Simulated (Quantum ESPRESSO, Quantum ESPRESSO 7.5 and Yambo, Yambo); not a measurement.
# Quasiparticle gap of CdS (Greenockite) in Yambo

Aim: the G0W0 gap of CdS (Greenockite) on PBE, step by step.

Method: PBE and many-body steps on it, plane waves, in Quantum ESPRESSO 7.5 and Yambo 5.3.0.

**What was measured.**

- Gap 2.44 eV: direct optical gap from Tauc plot of (alpha h nu)^2; UV-Vis diffuse reflectance, Tauc plot; powder (hydrothermally grown snowflake-like CdS powder, without cocatalyst) (“Electric double layer-mediated polarization field for optimizing photogenerated carrier dynamics and thermodynamics”, 2023, pmc:10275871).

- Gap 2.5963 ± 0.0002 eV: B gap, Gamma7c-Gamma7v, natural isotopic composition; exciton reflectance; bulk crystal (natural CdS) (quoted in “Isotope dependence of band-gap energy”, 2008, arxiv:0807.2152).

- Gap 2.5809 ± 0.0002 eV: A gap, Gamma7c-Gamma9v, natural isotopic composition; exciton reflectance; bulk crystal (natural CdS) (quoted in “Isotope dependence of band-gap energy”, 2008, arxiv:0807.2152).

**1. Starting point**

Symmetry: P6_3mc, No. 186, hexagonal system. The conventional cell has a = 4.137 Å, b = 4.137 Å, c = 6.714 Å, α = 90.00°, β = 90.00°, γ = 120.00°. Nearest to Cd lie 4 S at 2.52 to 2.53 Å. Nearest to S lie 4 Cd at 2.52 to 2.53 Å. Farther neighbours and most contacts between anions are not listed.

The cell and positions come from the Crystallography Open Database and are kept as given unless a step says otherwise.

**2. Ground state**

This step: Quantum ESPRESSO 7.5; DFT, PBE, plane waves, norm-conserving pseudopotentials.

The ground-state density comes first.

Contents of pw.in:

```
&control
  calculation = 'scf'
  prefix = 'x'
  outdir = 'o'
  pseudo_dir = 'pseudo'
/
&system
  ibrav = 0
  nat = 4
  ntyp = 2
  ecutwfc = 94.0
  nbnd = 32
  force_symmorphic = .true.
/
&electrons
  conv_thr = 1e-10
  electron_maxstep = 80
  mixing_beta = 0.5
/
ATOMIC_SPECIES
  Cd 112.41 Cd.upf
  S 32.06 S.upf
CELL_PARAMETERS angstrom
  4.1370000000 -0.0000000000 0.0000000000
  -2.0685000000 3.5827470955 0.0000000000
  0.0000000000 0.0000000000 6.7144000000
ATOMIC_POSITIONS crystal
  Cd 0.6666666667 0.3333333333 0.0000000000
  Cd 0.3333333333 0.6666666667 0.5000000000
  S 0.6666666667 0.3333333333 0.3750000000
  S 0.3333333333 0.6666666667 0.8750000000
K_POINTS automatic
  6 6 4 0 0 0
```

Started as:

```
OMP_NUM_THREADS=1 mpirun -n 8 pw.x -nk 8 -in pw.in > pw.out
```

Output:

```text
Program PWSCF v.7.5 starts

     This program is part of the open-source Quantum ESPRESSO suite
     for quantum simulation of materials; please cite
         "P. Giannozzi et al., J. Phys.:Condens. Matter 21 395502 (2009);
         "P. Giannozzi et al., J. Phys.:Condens. Matter 29 465901 (2017);
         "P. Giannozzi et al., J. Chem. Phys. 152 154105 (2020);
     in publications or presentations arising from this work. More details at
     Message from routine setup:
     using ibrav=0 with symmetry is DISCOURAGED, use correct ibrav instead

     G-vector sticks info

     bravais-lattice index     =            0
     lattice parameter (alat)  =       7.8178  a.u.
     unit-cell volume          =     671.5920 (a.u.)^3
     number of atoms/cell      =            4
     number of atomic types    =            2
     number of electrons       =        52.00
     number of Kohn-Sham states=           32
     kinetic-energy cutoff     =      94.0000  Ry
     charge density cutoff     =     376.0000  Ry
     scf convergence threshold =      1.0E-10
     mixing beta               =       0.5000
     number of iterations used =            8  plain     mixing
     Exchange-correlation= PBE
                           (   1   4   3   4   0   0   0)

     celldm(1)=   7.817797  celldm(2)=   0.000000  celldm(3)=   0.000000
     celldm(4)=   0.000000  celldm(5)=   0.000000  celldm(6)=   0.000000

     crystal axes: (cart. coord. in units of alat)
               a(1) = (   1.000000  -0.000000   0.000000 )
               a(2) = (  -0.500000   0.866025   0.000000 )
               a(3) = (   0.000000   0.000000   1.623012 )

     reciprocal axes: (cart. coord. in units 2 pi/alat)
               b(1) = (  1.000000  0.577350 -0.000000 )
               b(2) = (  0.000000  1.154701 -0.000000 )
               b(3) = ( -0.000000 -0.000000  0.616138 )
     Pseudo is Norm-conserving + core correction, Zval = 20.0
     Generated using ONCVPSP code by D. R. Hamann
     Using radial grid of 1368 points,  6 beta functions with:
     Pseudo is Norm-conserving + core correction, Zval =  6.0
     Generated using ONCVPSP code by D. R. Hamann
     Using radial grid of 1146 points,  6 beta functions with:
     Cd               20.00   112.41000     Cd( 1.00)
     S                 6.00    32.06000     S ( 1.00)

      6 Sym. Ops. (no inversion) found

   Cartesian axes

     site n.     atom                  positions (alat units)
         1        Cd     tau(   1) = (   0.5000000   0.2886751   0.0000000  )
         2        Cd     tau(   2) = (  -0.0000000   0.5773503   0.8115059  )
         3        S      tau(   3) = (   0.5000000   0.2886751   0.6086294  )
         4        S      tau(   4) = (  -0.0000000   0.5773503   1.4201354  )

     number of k points=    24
                       cart. coord. in units 2pi/alat
        k(    1) = (   0.0000000   0.0000000   0.0000000), wk =   0.0138889
        k(    2) = (   0.0000000   0.0000000   0.1540346), wk =   0.0277778
        k(    3) = (   0.0000000   0.0000000  -0.3080692), wk =   0.0138889
        k(    4) = (   0.0000000   0.1924501   0.0000000), wk =   0.0833333
        k(    5) = (   0.0000000   0.1924501   0.1540346), wk =   0.0833333
        k(    6) = (   0.0000000   0.1924501  -0.3080692), wk =   0.0833333
        k(    7) = (   0.0000000   0.3849002   0.0000000), wk =   0.0833333
        k(    8) = (   0.0000000   0.3849002   0.1540346), wk =   0.0833333
        k(    9) = (   0.0000000   0.3849002  -0.3080692), wk =   0.0833333
        k(   10) = (   0.0000000  -0.5773503   0.0000000), wk =   0.0416667
     [... 12 further rows ...]
        k(   23) = (   0.0000000  -0.3849002   0.1540346), wk =   0.0833333
        k(   24) = (  -0.1666667  -0.4811252   0.1540346), wk =   0.1666667

     Dense  grid:    82519 G-vectors     FFT dimensions: (  50,  50,  80)

     Initial potential from superposition of free atoms

     starting charge      51.9994, renormalised to      52.0000
     Starting wfcs are   28 randomized atomic wfcs +    4 random wfcs

     per-process dynamical memory:    69.0 Mb

     Self-consistent Calculation

     iteration #  1     ecut=    94.00 Ry     beta= 0.50

     Threshold (ethr) on eigenvalues was too large:
     Diagonalizing with lowered threshold

     total energy              =    -745.60171768 Ry
     estimated scf accuracy    <       0.24754499 Ry

     iteration #  2     ecut=    94.00 Ry     beta= 0.50

     total energy              =    -745.66523893 Ry
     estimated scf accuracy    <       0.02233529 Ry

     iteration #  3     ecut=    94.00 Ry     beta= 0.50

     total energy              =    -745.66853675 Ry
     estimated scf accuracy    <       0.00230240 Ry

     iteration #  4     ecut=    94.00 Ry     beta= 0.50

     total energy              =    -745.66868124 Ry
     estimated scf accuracy    <       0.00011106 Ry

     iteration #  5     ecut=    94.00 Ry     beta= 0.50

     total energy              =    -745.66869384 Ry
     estimated scf accuracy    <       0.00000444 Ry

     iteration #  6     ecut=    94.00 Ry     beta= 0.50

     total energy              =    -745.66869502 Ry
     estimated scf accuracy    <       0.00000055 Ry

     iteration #  7     ecut=    94.00 Ry     beta= 0.50

     total energy              =    -745.66869510 Ry
     estimated scf accuracy    <       0.00000006 Ry

     iteration #  8     ecut=    94.00 Ry     beta= 0.50

     total energy              =    -745.66869512 Ry
     estimated scf accuracy    <       0.00000006 Ry

     iteration #  9     ecut=    94.00 Ry     beta= 0.50

     total energy              =    -745.66869513 Ry
     estimated scf accuracy    <          1.4E-10 Ry

     iteration # 10     ecut=    94.00 Ry     beta= 0.50

     total energy              =    -745.66869513 Ry
     estimated scf accuracy    <          2.6E-10 Ry

     iteration # 11     ecut=    94.00 Ry     beta= 0.50

     total energy              =    -745.66869513 Ry
     estimated scf accuracy    <          1.0E-10 Ry

     iteration # 12     ecut=    94.00 Ry     beta= 0.50

     End of self-consistent calculation

          k = 0.0000 0.0000 0.0000 ( 10251 PWs)   bands (ev):

   -94.4090 -94.4089 -55.4734 -55.4734 -55.4732 -55.4732 -55.4732 -55.4726
    -5.4127  -4.9769  -0.7634  -0.7406  -0.7406  -0.6528  -0.6528  -0.3321
    -0.3321  -0.2402  -0.2402   0.1021   2.5541   6.1680   6.1680   6.8934
     6.9368   6.9368   8.1553   9.7404  13.3999  13.3999  13.7307  14.5084

          k = 0.0000 0.0000 0.1540 ( 10281 PWs)   bands (ev):

   -94.4090 -94.4089 -55.4734 -55.4734 -55.4732 -55.4732 -55.4732 -55.4727
    -5.3474  -5.0382  -0.7313  -0.7313  -0.7175  -0.6693  -0.6693  -0.3157
    -0.3157  -0.2506  -0.2506  -0.1730   3.1745   5.8990   6.2741   6.2741
     6.8170   6.8170   9.0411   9.8150  13.2483  13.4694  13.4694  14.0380

          k = 0.0000 0.0000-0.3081 ( 10360 PWs)   bands (ev):

   -94.4090 -94.4090 -55.4734 -55.4734 -55.4734 -55.4734 -55.4729 -55.4729
    -5.1908  -5.1908  -0.7038  -0.7038  -0.7038  -0.7038  -0.5359  -0.5359
    -0.2802  -0.2802  -0.2802  -0.2802   4.4695   4.4695   6.5387   6.5387
     6.5387   6.5387   9.7996   9.7996  13.1264  13.1265  13.7494  13.7494

          k = 0.0000 0.1925 0.0000 ( 10299 PWs)   bands (ev):

     [... further k-points ...]

     highest occupied, lowest unoccupied level (ev):     6.9368    8.1553

!    total energy              =    -745.66869513 Ry
     estimated scf accuracy    <          4.7E-12 Ry

     The total energy is the sum of the following terms:
     one-electron contribution =    -500.43563064 Ry
     hartree contribution      =     261.33160663 Ry
     xc contribution           =    -109.69435103 Ry
     ewald contribution        =    -396.87032009 Ry

     convergence has been achieved in  12 iterations

     XML data file, charge density, pseudopotentials, collected wavefunctions

=------------------------------------------------------------------------------=
   JOB DONE.
=------------------------------------------------------------------------------=
```

Elapsed: 30 s, on 8 MPI ranks of Arm Neoverse V2, shared host; peak memory 0.99 GiB; 3.3 min of CPU time.

Numbers from this step:

```yaml
total_energy: -10145.3394 eV
gap: 1.219 eV
k_of_the_valence_top: 0, 0, 0
k_of_the_conduction_bottom: 0, 0, 0
least_direct_gap: 1.219 eV
```

The gap is direct, at Γ.

**3. Bands along the symmetry lines**

The cheap functional maps the bands first; the places of the edges decide which points the dearer methods must see.

Contents of pw.in:

```
&control
  calculation = 'bands'
  prefix = 'x'
  outdir = 'o'
  pseudo_dir = 'pseudo'
/
&system
  ibrav = 0
  nat = 4
  ntyp = 2
  ecutwfc = 94.0
  nbnd = 32
  force_symmorphic = .true.
/
&electrons
  conv_thr = 1e-9
  electron_maxstep = 80
  diago_full_acc = .true.
  diago_thr_init = 5e-6
/
ATOMIC_SPECIES
  Cd 112.41 Cd.upf
  S 32.06 S.upf
CELL_PARAMETERS angstrom
  4.1370000000 -0.0000000000 0.0000000000
  -2.0685000000 3.5827470955 0.0000000000
  0.0000000000 0.0000000000 6.7144000000
ATOMIC_POSITIONS crystal
  Cd 0.6666666667 0.3333333333 0.0000000000
  Cd 0.3333333333 0.6666666667 0.5000000000
  S 0.6666666667 0.3333333333 0.3750000000
  S 0.3333333333 0.6666666667 0.8750000000
K_POINTS crystal
  75
  0.00000000 0.00000000 0.00000000 1
  0.06250000 0.00000000 0.00000000 1
  0.12500000 0.00000000 0.00000000 1
  0.18750000 0.00000000 0.00000000 1
  0.25000000 0.00000000 0.00000000 1
  0.31250000 0.00000000 0.00000000 1
  0.37500000 0.00000000 0.00000000 1
  0.43750000 0.00000000 0.00000000 1
  0.50000000 0.00000000 0.00000000 1
  0.47916667 0.04166667 0.00000000 1
  0.45833333 0.08333333 0.00000000 1
  0.43750000 0.12500000 0.00000000 1
  0.41666666 0.16666666 0.00000000 1
  0.39583333 0.20833333 0.00000000 1
  0.37500000 0.25000000 0.00000000 1
  0.35416666 0.29166666 0.00000000 1
  0.33333333 0.33333333 0.00000000 1
  0.29166666 0.29166666 0.00000000 1
  0.25000000 0.25000000 0.00000000 1
  0.20833333 0.20833333 0.00000000 1
  0.16666666 0.16666666 0.00000000 1
  0.12500000 0.12500000 0.00000000 1
  0.08333333 0.08333333 0.00000000 1
  0.04166667 0.04166667 0.00000000 1
  0.00000000 0.00000000 0.00000000 1
  0.00000000 0.00000000 0.06250000 1
  0.00000000 0.00000000 0.12500000 1
  0.00000000 0.00000000 0.18750000 1
  0.00000000 0.00000000 0.25000000 1
  0.00000000 0.00000000 0.31250000 1
  0.00000000 0.00000000 0.37500000 1
  0.00000000 0.00000000 0.43750000 1
  0.00000000 0.00000000 0.50000000 1
  0.06250000 0.00000000 0.50000000 1
  0.12500000 0.00000000 0.50000000 1
  0.18750000 0.00000000 0.50000000 1
  0.25000000 0.00000000 0.50000000 1
  0.31250000 0.00000000 0.50000000 1
  0.37500000 0.00000000 0.50000000 1
  0.43750000 0.00000000 0.50000000 1
  0.50000000 0.00000000 0.50000000 1
  0.47916667 0.04166667 0.50000000 1
  0.45833333 0.08333333 0.50000000 1
  0.43750000 0.12500000 0.50000000 1
  0.41666666 0.16666666 0.50000000 1
  0.39583333 0.20833333 0.50000000 1
  0.37500000 0.25000000 0.50000000 1
  0.35416666 0.29166666 0.50000000 1
  0.33333333 0.33333333 0.50000000 1
  0.29166666 0.29166666 0.50000000 1
  0.25000000 0.25000000 0.50000000 1
  0.20833333 0.20833333 0.50000000 1
  0.16666666 0.16666666 0.50000000 1
  0.12500000 0.12500000 0.50000000 1
  0.08333333 0.08333333 0.50000000 1
  0.04166667 0.04166667 0.50000000 1
  0.00000000 0.00000000 0.50000000 1
  0.50000000 0.00000000 0.50000000 1
  0.50000000 0.00000000 0.43750000 1
  0.50000000 0.00000000 0.37500000 1
  0.50000000 0.00000000 0.31250000 1
  0.50000000 0.00000000 0.25000000 1
  0.50000000 0.00000000 0.18750000 1
  0.50000000 0.00000000 0.12500000 1
  0.50000000 0.00000000 0.06250000 1
  0.50000000 0.00000000 0.00000000 1
  0.33333333 0.33333333 0.50000000 1
  0.33333333 0.33333333 0.43750000 1
  0.33333333 0.33333333 0.37500000 1
  0.33333333 0.33333333 0.31250000 1
  0.33333333 0.33333333 0.25000000 1
  0.33333333 0.33333333 0.18750000 1
  0.33333333 0.33333333 0.12500000 1
  0.33333333 0.33333333 0.06250000 1
  0.33333333 0.33333333 0.00000000 1
```

Output:

```text
[banner, memory and clock lines left out]
Program PWSCF v.7.5 starts

     Atomic positions and unit cell read from directory:
     o/x.save/

     Message from routine setup:
     using ibrav=0 with symmetry is DISCOURAGED, use correct ibrav instead

     G-vector sticks info

     bravais-lattice index     =            0
     lattice parameter (alat)  =       7.8178  a.u.
     unit-cell volume          =     671.5920 (a.u.)^3
     number of atoms/cell      =            4
     number of atomic types    =            2
     number of electrons       =        52.00
     number of Kohn-Sham states=           32
     kinetic-energy cutoff     =      94.0000  Ry
     charge density cutoff     =     376.0000  Ry
     Exchange-correlation= PBE
                           (   1   4   3   4   0   0   0)

     celldm(1)=   7.817797  celldm(2)=   0.000000  celldm(3)=   0.000000
     celldm(4)=   0.000000  celldm(5)=   0.000000  celldm(6)=   0.000000

     crystal axes: (cart. coord. in units of alat)
               a(1) = (   1.000000  -0.000000   0.000000 )
               a(2) = (  -0.500000   0.866025   0.000000 )
               a(3) = (   0.000000   0.000000   1.623012 )

     reciprocal axes: (cart. coord. in units 2 pi/alat)
               b(1) = (  1.000000  0.577350 -0.000000 )
               b(2) = (  0.000000  1.154701 -0.000000 )
               b(3) = ( -0.000000 -0.000000  0.616138 )
     Pseudo is Norm-conserving + core correction, Zval = 20.0
     Generated using ONCVPSP code by D. R. Hamann
     Using radial grid of 1368 points,  6 beta functions with:
     Pseudo is Norm-conserving + core correction, Zval =  6.0
     Generated using ONCVPSP code by D. R. Hamann
     Using radial grid of 1146 points,  6 beta functions with:
     Cd               20.00   112.41000     Cd( 1.00)
     S                 6.00    32.06000     S ( 1.00)

      6 Sym. Ops. (no inversion) found

   Cartesian axes

     site n.     atom                  positions (alat units)
         1        Cd     tau(   1) = (   0.5000000   0.2886751   0.0000000  )
         2        Cd     tau(   2) = (  -0.0000000   0.5773503   0.8115059  )
         3        S      tau(   3) = (   0.5000000   0.2886751   0.6086294  )
         4        S      tau(   4) = (  -0.0000000   0.5773503   1.4201354  )

     number of k points=    75
                       cart. coord. in units 2pi/alat
        k(    1) = (   0.0000000   0.0000000   0.0000000), wk =   0.0266667
        k(    2) = (   0.0625000   0.0360844   0.0000000), wk =   0.0266667
        k(    3) = (   0.1250000   0.0721688   0.0000000), wk =   0.0266667
[...]
[... 63 further rows ...]
        k(   74) = (   0.3333333   0.5773503   0.0385087), wk =   0.0266667
        k(   75) = (   0.3333333   0.5773503   0.0000000), wk =   0.0266667

     Dense  grid:    82519 G-vectors     FFT dimensions: (  50,  50,  80)

     The potential is recalculated from file :
     o/x.save/charge-density

     Starting wfcs are   28 randomized atomic wfcs +    4 random wfcs

     Band Structure Calculation

     End of band structure calculation

          k = 0.0000 0.0000 0.0000 ( 10251 PWs)   bands (ev):

   -94.4090 -94.4090 -55.4734 -55.4734 -55.4733 -55.4733 -55.4732 -55.4726
    -5.4127  -4.9769  -0.7634  -0.7406  -0.7406  -0.6528  -0.6528  -0.3321
    -0.3321  -0.2403  -0.2403   0.1021   2.5541   6.1680   6.1680   6.8934
[...]
k = 0.0625 0.0361 0.0000 ( 10277 PWs)   bands (ev):

[...]
k = 0.1250 0.0722 0.0000 ( 10279 PWs)   bands (ev):

[...]
k = 0.3333 0.5774 0.0385 ( 10365 PWs)   bands (ev):

[...]
k = 0.3333 0.5774 0.0000 ( 10374 PWs)   bands (ev):

[...]
-0.3134  -0.2552   0.2380   0.2380   3.2662   3.2662   3.8492   5.0814
     5.0814   5.3223  11.5747  12.0445  12.0445  14.0947  14.3653  14.3653

     XML data file, pseudopotentials, collected wavefunctions
```

Run time: 25 s. Hardware: 8 MPI ranks; peak memory 0.81 GiB.

Numbers from this step:

- gap: 1.219 eV
- k of the valence top: 0, 0, 0
- k of the conduction bottom: 0, 0, 0
- least direct gap: 1.219 eV

The gap is 1.219 eV, as in the run before at this level.

Electronic bands along the path, in eV, zero at the top of the highest filled band:

```csv
point,band 23,band 24,band 25,band 26,band 27,band 28,band 29,band 30
Γ,-0.77,-0.04,0.00,0.00,1.22,2.80,6.46,6.46
halfway,-1.93,-1.37,-0.50,-0.37,2.99,4.01,5.50,6.41
M,-2.65,-1.88,-1.30,-0.74,3.73,3.89,5.11,6.41
halfway,-2.70,-2.18,-1.45,-1.20,4.34,4.71,4.93,6.46
K,-3.09,-1.86,-1.86,-1.61,4.64,5.11,5.11,7.16
halfway,-2.37,-1.66,-0.66,-0.62,3.42,4.54,5.56,5.80
Γ,-0.77,-0.04,0.00,0.00,1.22,2.80,6.46,6.46
halfway,-0.66,-0.66,-0.12,-0.12,2.10,2.88,6.31,6.53
A,-0.40,-0.40,-0.40,-0.40,2.86,2.86,6.19,6.19
halfway,-1.33,-1.33,-0.89,-0.89,3.83,3.83,5.42,5.42
L,-1.34,-1.34,-1.33,-1.33,3.49,3.49,5.39,5.39
halfway,-1.95,-1.95,-1.17,-1.17,4.02,4.02,5.73,5.73
H,-2.41,-2.41,-1.12,-1.12,4.41,4.41,6.10,6.10
halfway,-1.35,-1.35,-1.19,-1.19,4.16,4.16,5.42,5.42
A,-0.40,-0.40,-0.40,-0.40,2.86,2.86,6.19,6.19
jump to L,-1.34,-1.34,-1.33,-1.33,3.49,3.49,5.39,5.39
halfway,-2.14,-1.72,-1.12,-0.92,3.33,3.92,5.59,5.64
M,-2.65,-1.88,-1.30,-0.74,3.73,3.89,5.11,6.41
jump to H,-2.41,-2.41,-1.12,-1.12,4.41,4.41,6.10,6.10
halfway,-2.90,-1.87,-1.48,-1.48,4.80,4.80,5.08,6.75
K,-3.09,-1.86,-1.86,-1.61,4.64,5.11,5.11,7.16
```

[end of part 1 of 3]

[Paths, hosts, dates, memory and timing lines, banners, echoed tables and standing remarks are left out of the program output.]

[Logs are printed without paths, hosts, clocks, repeated set-up lines and the standing remarks that a program may print on its own settings, such as how far it seeks lower states.]

[Runs of the session that timed out or met a known fault of the program may be left out.]

[Hosts, paths, dates, database ids (printed as entryN), source tags and the programs' standing remarks are cut or masked in the printed files.]
